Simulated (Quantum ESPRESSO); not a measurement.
# MgO (Periclase): modes at Γ and the response to a field, part 2 of 3

Aim: the zone-centre modes of MgO (Periclase).

Quantum ESPRESSO 7.5; DFT PBEsol, scalar-relativistic, plane waves, PseudoDojo norm-conserving pseudopotentials.

So far. Step 3 (Relaxing the cell and atoms): Little changed from the start: no atom moved by 0.005 Å and no cell edge by 0.1 %. Step 4 (Self-consistent run for the response): The cell stands at -0.014 GPa, close enough for phonons. The relaxed cell has a = 4.214 Å (conventional setting).

The database entry behind the starting cell differs from later determinations by our own check (about 0.1 % long), so it need not match the best structure at ambient conditions.

## (5) Linear response at Γ

At q = 0 one unit cell holds all displacements; symmetry groups them into irreducible representations that are solved one by one. The response to a field gives ε∞ and the Born charges, which polar modes need.

ph.in reads:

```
phonons
&INPUTPH
  prefix = 'x'
  outdir = './tmp'
  fildyn = 'g.dyn'
  tr2_ph = 1.0d-18
  epsil  = .true.
/
0.000000000000 0.000000000000 0.000000000000
```

Run with:

```bash
$ OMP_NUM_THREADS=1 mpirun -n 4 ph.x -nk 4 -in ph.in > ph.out
```

The program printed:

```text
[banners, grids, parts of the stress and lines that vanish by symmetry left out]
[banner, memory and clock lines left out]
Program PHONON v.7.5

     ./tmp/x.save/

     IMPORTANT: XC functional enforced from input :
     Exchange-correlation= PBESOL
                           (   1   4  10   8   0   0   0)
     Any further DFT definition will be discarded
     Please, verify this is what you really want

     G-vector sticks info

     Reading collected, re-writing distributed wavefunctions in ./tmp/

     Number and degeneracy of irreps per q-point
       N         xq(1)         xq(2)         xq(3)   N irreps
       1   0.000000000   0.000000000   0.000000000       2
        3   3

     Calculation of q =    0.0000000   0.0000000   0.0000000

     phonons

     bravais-lattice index     =            0
     lattice parameter (alat)  =       5.6310  a.u.
     unit-cell volume          =     126.2528 (a.u.)^3
     number of atoms/cell      =            2
     number of atomic types    =            2
     kinetic-energy cut-off    =      92.0000  Ry
     charge density cut-off    =     368.0000  Ry
     convergence threshold     =      1.0E-18
     beta                      =       0.7000
     number of iterations used =            4
     Exchange-correlation= PBESOL
                           (   1   4  10   8   0   0   0)

     celldm(1)=    5.63100  celldm(2)=    0.00000  celldm(3)=    0.00000
     celldm(4)=    0.00000  celldm(5)=    0.00000  celldm(6)=    0.00000

     crystal axes: (cart. coord. in units of alat)
               a(1) = ( -0.7071  0.0000  0.7071 )
               a(2) = (  0.0000  0.7071  0.7071 )
               a(3) = ( -0.7071  0.7071  0.0000 )

     reciprocal axes: (cart. coord. in units 2 pi/alat)
               b(1) = ( -0.7071 -0.7071  0.7071 )
               b(2) = (  0.7071  0.7071  0.7071 )
               b(3) = ( -0.7071  0.7071 -0.7071 )

     Atoms inside the unit cell:

     Cartesian axes

     site n.  atom      mass           positions (alat units)
        1  Mg     24.3050   tau(    1) = (    0.00000    0.00000    0.00000  )
        2  O      15.9990   tau(    2) = (   -0.70711    0.70711    0.70711  )

     Computing dynamical matrix for
                    q = (   0.0000000   0.0000000   0.0000000 )

     49 Sym.Ops. (with q -> -q+G )

     G cutoff =  295.5689  (  15065 G-vectors)     FFT grid: ( 36, 36, 36)
     number of k points=    29
                       cart. coord. in units 2pi/alat
        k(    1) = (   0.0000000   0.0000000   0.0000000), wk =   0.0039062
        k(    2) = (  -0.0883883   0.0883883  -0.0883883), wk =   0.0312500
        k(    3) = (  -0.1767767   0.1767767  -0.1767767), wk =   0.0312500
        [... further k-points left out ...]

     PseudoPot. # 1 for Mg read from file:
     ./pseudo/Mg.upf
     Pseudo is Norm-conserving, Zval = 10.0
     Using radial grid of 1510 points,  4 beta functions with:
                l(1) =   0
                l(2) =   0
                l(3) =   1
                l(4) =   1

     PseudoPot. # 2 for O  read from file:
     ./pseudo/O.upf
     Pseudo is Norm-conserving + core correction, Zval =  6.0
     Using radial grid of  936 points,  5 beta functions with:
                l(1) =   0
                l(2) =   0
                l(3) =   1
                l(4) =   1
                l(5) =   2

     Mode symmetry, O_h (m-3m)  point group:

     Electric field:
     Dielectric constant
     Born effective charges as d Force / d E

     Atomic displacements:
     There are    2 irreducible representations

     Representation     1      3 modes -  To be done

     Representation     2      3 modes -  To be done

     Alpha used in Ewald sum =   2.8000

     Electric Fields Calculation

      iter #   1   av.it.:   6.0
      thresh= 1.000E-02 alpha_mix =  0.700 |ddv_scf|^2 =  2.091E-08

      iter #   2   av.it.:  11.2
      thresh= 1.446E-05 alpha_mix =  0.700 |ddv_scf|^2 =  8.396E-10

      iter #   3   av.it.:  10.7
      thresh= 2.898E-06 alpha_mix =  0.700 |ddv_scf|^2 =  5.155E-11

      iter #   4   av.it.:  10.6
      thresh= 7.180E-07 alpha_mix =  0.700 |ddv_scf|^2 =  4.846E-13

      iter #   5   av.it.:  11.6
      thresh= 6.962E-08 alpha_mix =  0.700 |ddv_scf|^2 =  5.693E-16

      iter #   6   av.it.:  11.7
      thresh= 2.386E-09 alpha_mix =  0.700 |ddv_scf|^2 =  1.149E-17

      iter #   7   av.it.:  11.2
      thresh= 3.390E-10 alpha_mix =  0.700 |ddv_scf|^2 =  2.436E-19

     End of electric fields calculation

          Dielectric constant in cartesian axis

          (       3.233862262       0.000000000      -0.000000000 )
          (       0.000000000       3.233862262       0.000000000 )
          (       0.000000000       0.000000000       3.233862262 )

          Effective charges (d Force / dE) in cartesian axis without acoustic sum rule applied (asr)

           atom    1  Mg    Mean Z*:        1.98602
      Ex  (        1.98602       -0.00000        0.00000 )
      Ey  (       -0.00000        1.98602       -0.00000 )
      Ez  (        0.00000       -0.00000        1.98602 )
           atom    2  O     Mean Z*:       -1.98561
      Ex  (       -1.98561       -0.00000        0.00000 )
      Ey  (       -0.00000       -1.98561       -0.00000 )
      Ez  (        0.00000       -0.00000       -1.98561 )

          Effective charges Sum: Mean:        0.00041
              0.00041       -0.00000        0.00000
             -0.00000        0.00041       -0.00000
              0.00000       -0.00000        0.00041

          Effective charges (d Force / dE) in cartesian axis with asr applied:
           atom    1  Mg    Mean Z*:        1.98582
      E*x (        1.98582       -0.00000       -0.00000 )
      E*y (       -0.00000        1.98582       -0.00000 )
      E*z (        0.00000        0.00000        1.98582 )
           atom    2  O     Mean Z*:       -1.98582
      E*x (       -1.98582        0.00000        0.00000 )
      E*y (        0.00000       -1.98582        0.00000 )
      E*z (       -0.00000       -0.00000       -1.98582 )

     Representation #   1 modes #   1   2   3

     Self-consistent Calculation

      iter #   1   av.it.:   7.0
      thresh= 1.000E-02 alpha_mix =  0.700 |ddv_scf|^2 =  1.092E-06

      iter #   2   av.it.:  11.7
      thresh= 1.045E-04 alpha_mix =  0.700 |ddv_scf|^2 =  5.938E-09

      iter #   3   av.it.:  11.8
      thresh= 7.706E-06 alpha_mix =  0.700 |ddv_scf|^2 =  1.496E-10

      iter #   4   av.it.:  11.8
      thresh= 1.223E-06 alpha_mix =  0.700 |ddv_scf|^2 =  1.132E-12

      iter #   5   av.it.:  11.9
      thresh= 1.064E-07 alpha_mix =  0.700 |ddv_scf|^2 =  2.333E-15

      iter #   6   av.it.:  11.8
      thresh= 4.830E-09 alpha_mix =  0.700 |ddv_scf|^2 =  1.003E-16

      iter #   7   av.it.:  11.8
      thresh= 1.001E-09 alpha_mix =  0.700 |ddv_scf|^2 =  5.558E-19

     End of self-consistent calculation

     Convergence has been achieved

     Representation #   2 modes #   4   5   6

     Self-consistent Calculation

      iter #   1   av.it.:   7.8
      thresh= 1.000E-02 alpha_mix =  0.700 |ddv_scf|^2 =  4.167E-06

      iter #   2   av.it.:  11.8
      thresh= 2.041E-04 alpha_mix =  0.700 |ddv_scf|^2 =  2.303E-08

      iter #   3   av.it.:  12.1
      thresh= 1.518E-05 alpha_mix =  0.700 |ddv_scf|^2 =  4.707E-10

      iter #   4   av.it.:  11.4
      thresh= 2.169E-06 alpha_mix =  0.700 |ddv_scf|^2 =  3.352E-11

      iter #   5   av.it.:  11.3
      thresh= 5.790E-07 alpha_mix =  0.700 |ddv_scf|^2 =  7.271E-14

      iter #   6   av.it.:  12.3
      thresh= 2.696E-08 alpha_mix =  0.700 |ddv_scf|^2 =  1.694E-16

      iter #   7   av.it.:  11.4
      thresh= 1.301E-09 alpha_mix =  0.700 |ddv_scf|^2 =  1.379E-17

      iter #   8   av.it.:  12.1
      thresh= 3.713E-10 alpha_mix =  0.700 |ddv_scf|^2 =  3.999E-20

     End of self-consistent calculation

     Convergence has been achieved

     Number of q in the star =    1
     List of q in the star:
          1   0.000000000   0.000000000   0.000000000

          Dielectric constant in cartesian axis

          (       3.233862262       0.000000000      -0.000000000 )
          (       0.000000000       3.233862262       0.000000000 )
          (       0.000000000       0.000000000       3.233862262 )

          Effective charges (d Force / dE) in cartesian axis without acoustic sum rule applied (asr)

           atom    1  Mg    Mean Z*:        1.98602
      Ex  (        1.98602       -0.00000        0.00000 )
      Ey  (       -0.00000        1.98602       -0.00000 )
      Ez  (        0.00000       -0.00000        1.98602 )
           atom    2  O     Mean Z*:       -1.98561
      Ex  (       -1.98561       -0.00000        0.00000 )
      Ey  (       -0.00000       -1.98561       -0.00000 )
      Ez  (        0.00000       -0.00000       -1.98561 )

          Effective charges Sum: Mean:        0.00041
              0.00041       -0.00000        0.00000
             -0.00000        0.00041       -0.00000
              0.00000       -0.00000        0.00041

          Effective charges (d Force / dE) in cartesian axis with asr applied:
           atom    1  Mg    Mean Z*:        1.98582
      E*x (        1.98582       -0.00000       -0.00000 )
      E*y (       -0.00000        1.98582       -0.00000 )
      E*z (        0.00000        0.00000        1.98582 )
           atom    2  O     Mean Z*:       -1.98582
      E*x (       -1.98582        0.00000        0.00000 )
      E*y (        0.00000       -1.98582        0.00000 )
      E*z (       -0.00000       -0.00000       -1.98582 )

     Diagonalizing the dynamical matrix

     q = (    0.000000000   0.000000000   0.000000000 )

 **************************************************************************
     freq (    1) =      -0.731039 [THz] =     -24.384820 [cm-1]
     freq (    2) =      -0.731039 [THz] =     -24.384820 [cm-1]
     freq (    3) =      -0.731039 [THz] =     -24.384820 [cm-1]
     freq (    4) =      11.548445 [THz] =     385.214667 [cm-1]
     freq (    5) =      11.548445 [THz] =     385.214667 [cm-1]
     freq (    6) =      11.548445 [THz] =     385.214667 [cm-1]
 **************************************************************************

     Mode symmetry, O_h (m-3m)  point group:

     freq (   1-   3) =        -24.4  [cm-1]   --> T_1u G_15  G_4- I
     freq (   4-   6) =        385.2  [cm-1]   --> T_1u G_15  G_4- I
```

It took 52 s on 4 MPI ranks of Arm Neoverse V2, shared host.

This step gave:

```yaml
miss_of_the_charge_sum_rule: 4.10e-4 e
largest_acoustic_frequency_at_the_zone_centre_before_the_sum_rule: -24.38 cm⁻¹
highest_optical_zone_centre_mode_no_lo_to_term: 385.2 cm⁻¹
lowest_optical_zone_centre_mode: 385.2 cm⁻¹
mean_high_frequency_dielectric_constant: 3.234
largest_born_charge_in_size_third_of_the_trace: 1.986 e
```

Born charge (rows field, columns displacement), before the sum rule (e), principal values of the symmetric part by kind of site:

```
atom  atoms with these values    low  middle   high   mean
 Mg1                        1   1.99    1.99   1.99   1.99
  O2                        1  -1.99   -1.99  -1.99  -1.99
```

In full for Mg1:

```
1.99 0.00 0.00
0.00 1.99 0.00
0.00 0.00 1.99
```

High-frequency dielectric tensor:

```
3.23 0.00 0.00
0.00 3.23 0.00
0.00 0.00 3.23
```

The acoustic modes at Γ come out as far as 24.4 cm⁻¹ from zero, where they should vanish, a sizeable error of basis and grid or of the response kernel of this functional; the Born charges miss their sum rule by 4.1e-4 e, which is good.

## (6) Modes with the sum rule

A rigid shift of the crystal must cost nothing, but grids and finite bases break this; the acoustic sum rule is imposed before the matrix is diagonalised again. With Born charges the intensities follow, and the static dielectric tensor.

dynmat.in reads:

```
&INPUT
  fildyn = 'g.dyn'
  asr    = 'simple'
  fileig = 'dynmat.eig'
  lperm  = .true.
/
```

Run with:

```bash
$ dynmat.x -in dynmat.in > dynmat.out
```

The program printed:

```text
[banner, memory and clock lines left out]
Program DYNMAT v.7.5

     Reading Dynamical Matrix from file g.dyn
     ...Force constants read
     ...epsilon and Z* read
     A direction for q was not specified:TO-LO splitting will be absent

     Polarizability (A^3 units)
     multiply by 0.573190 for Clausius-Mossotti correction
         3.325760    0.000000    0.000000
         0.000000    3.325760    0.000000
        -0.000000    0.000000    3.325760

     IR activities are in (D/A)^2/amu units

# mode   [cm-1]    [THz]      IR
    1     -0.00   -0.0000    0.0000
    2      0.00    0.0000    0.0000
    3      0.00    0.0000    0.0000
    4    386.66   11.5918    9.4299
    5    386.66   11.5918    9.4299
    6    386.66   11.5918    9.4299

Electronic dielectric permittivity tensor (relative, adimensional)
         3.233862    0.000000    0.000000
         0.000000    3.233862    0.000000
        -0.000000    0.000000    3.233862

 ... with zone-center polar mode contributions
        10.424295    0.000000    0.000000
         0.000000   10.424295   -0.000000
         0.000000   -0.000000   10.424295
```

Elapsed: 0.48 s, on 1 thread.

Read from the output:

| Item | Value |
| --- | --- |
| highest optical zone-centre mode (no LO-TO term) | 386.7 cm⁻¹ |
| lowest optical zone-centre mode | 386.7 cm⁻¹ |
| mean static dielectric constant | 10.42 |

Unit eigenvectors of the mass-weighted matrix after the sum rule; no LO-TO term. The modes at Γ (shares of kinetic energy by element, %):

```
mode  frequency (cm⁻¹)  symmetry  Mg %  O %
   1               0.0  acoustic    60   40
   2               0.0  acoustic    60   40
   3               0.0  acoustic    60   40
   4             386.7       T1u    40   60
   5             386.7       T1u    40   60
   6             386.7       T1u    40   60
```

Displacements in mode 5 (386.7 cm⁻¹), the largest set to 1:
```
Mg1  0.00  0.00 -0.66
O2   0.00  0.00  1.00
```

Degenerate modes summed, no LO-TO term. Lines of the infrared spectrum (strongest = 100):

```
position (cm⁻¹)  lines merged  label  IR intensity, relative
            387             3    T1u                     100
```

Static dielectric tensor (ions relaxed, fixed cell):

```
10.42  0.00  0.00
 0.00 10.42  0.00
 0.00  0.00 10.42
```

The rule also moves an optical mode by 1.5 cm⁻¹.

(Part 2 of 3 ends here.)

[Host names and launcher messages were left out of these logs when they were recorded.]

[Logs are printed without paths, hosts, clocks, repeated set-up lines and the standing remarks that a program may print on its own settings, such as how far it seeks lower states.]

[Hosts, paths, dates, database ids (printed as entryN), source tags and the programs' standing remarks are cut or masked in the printed files.]
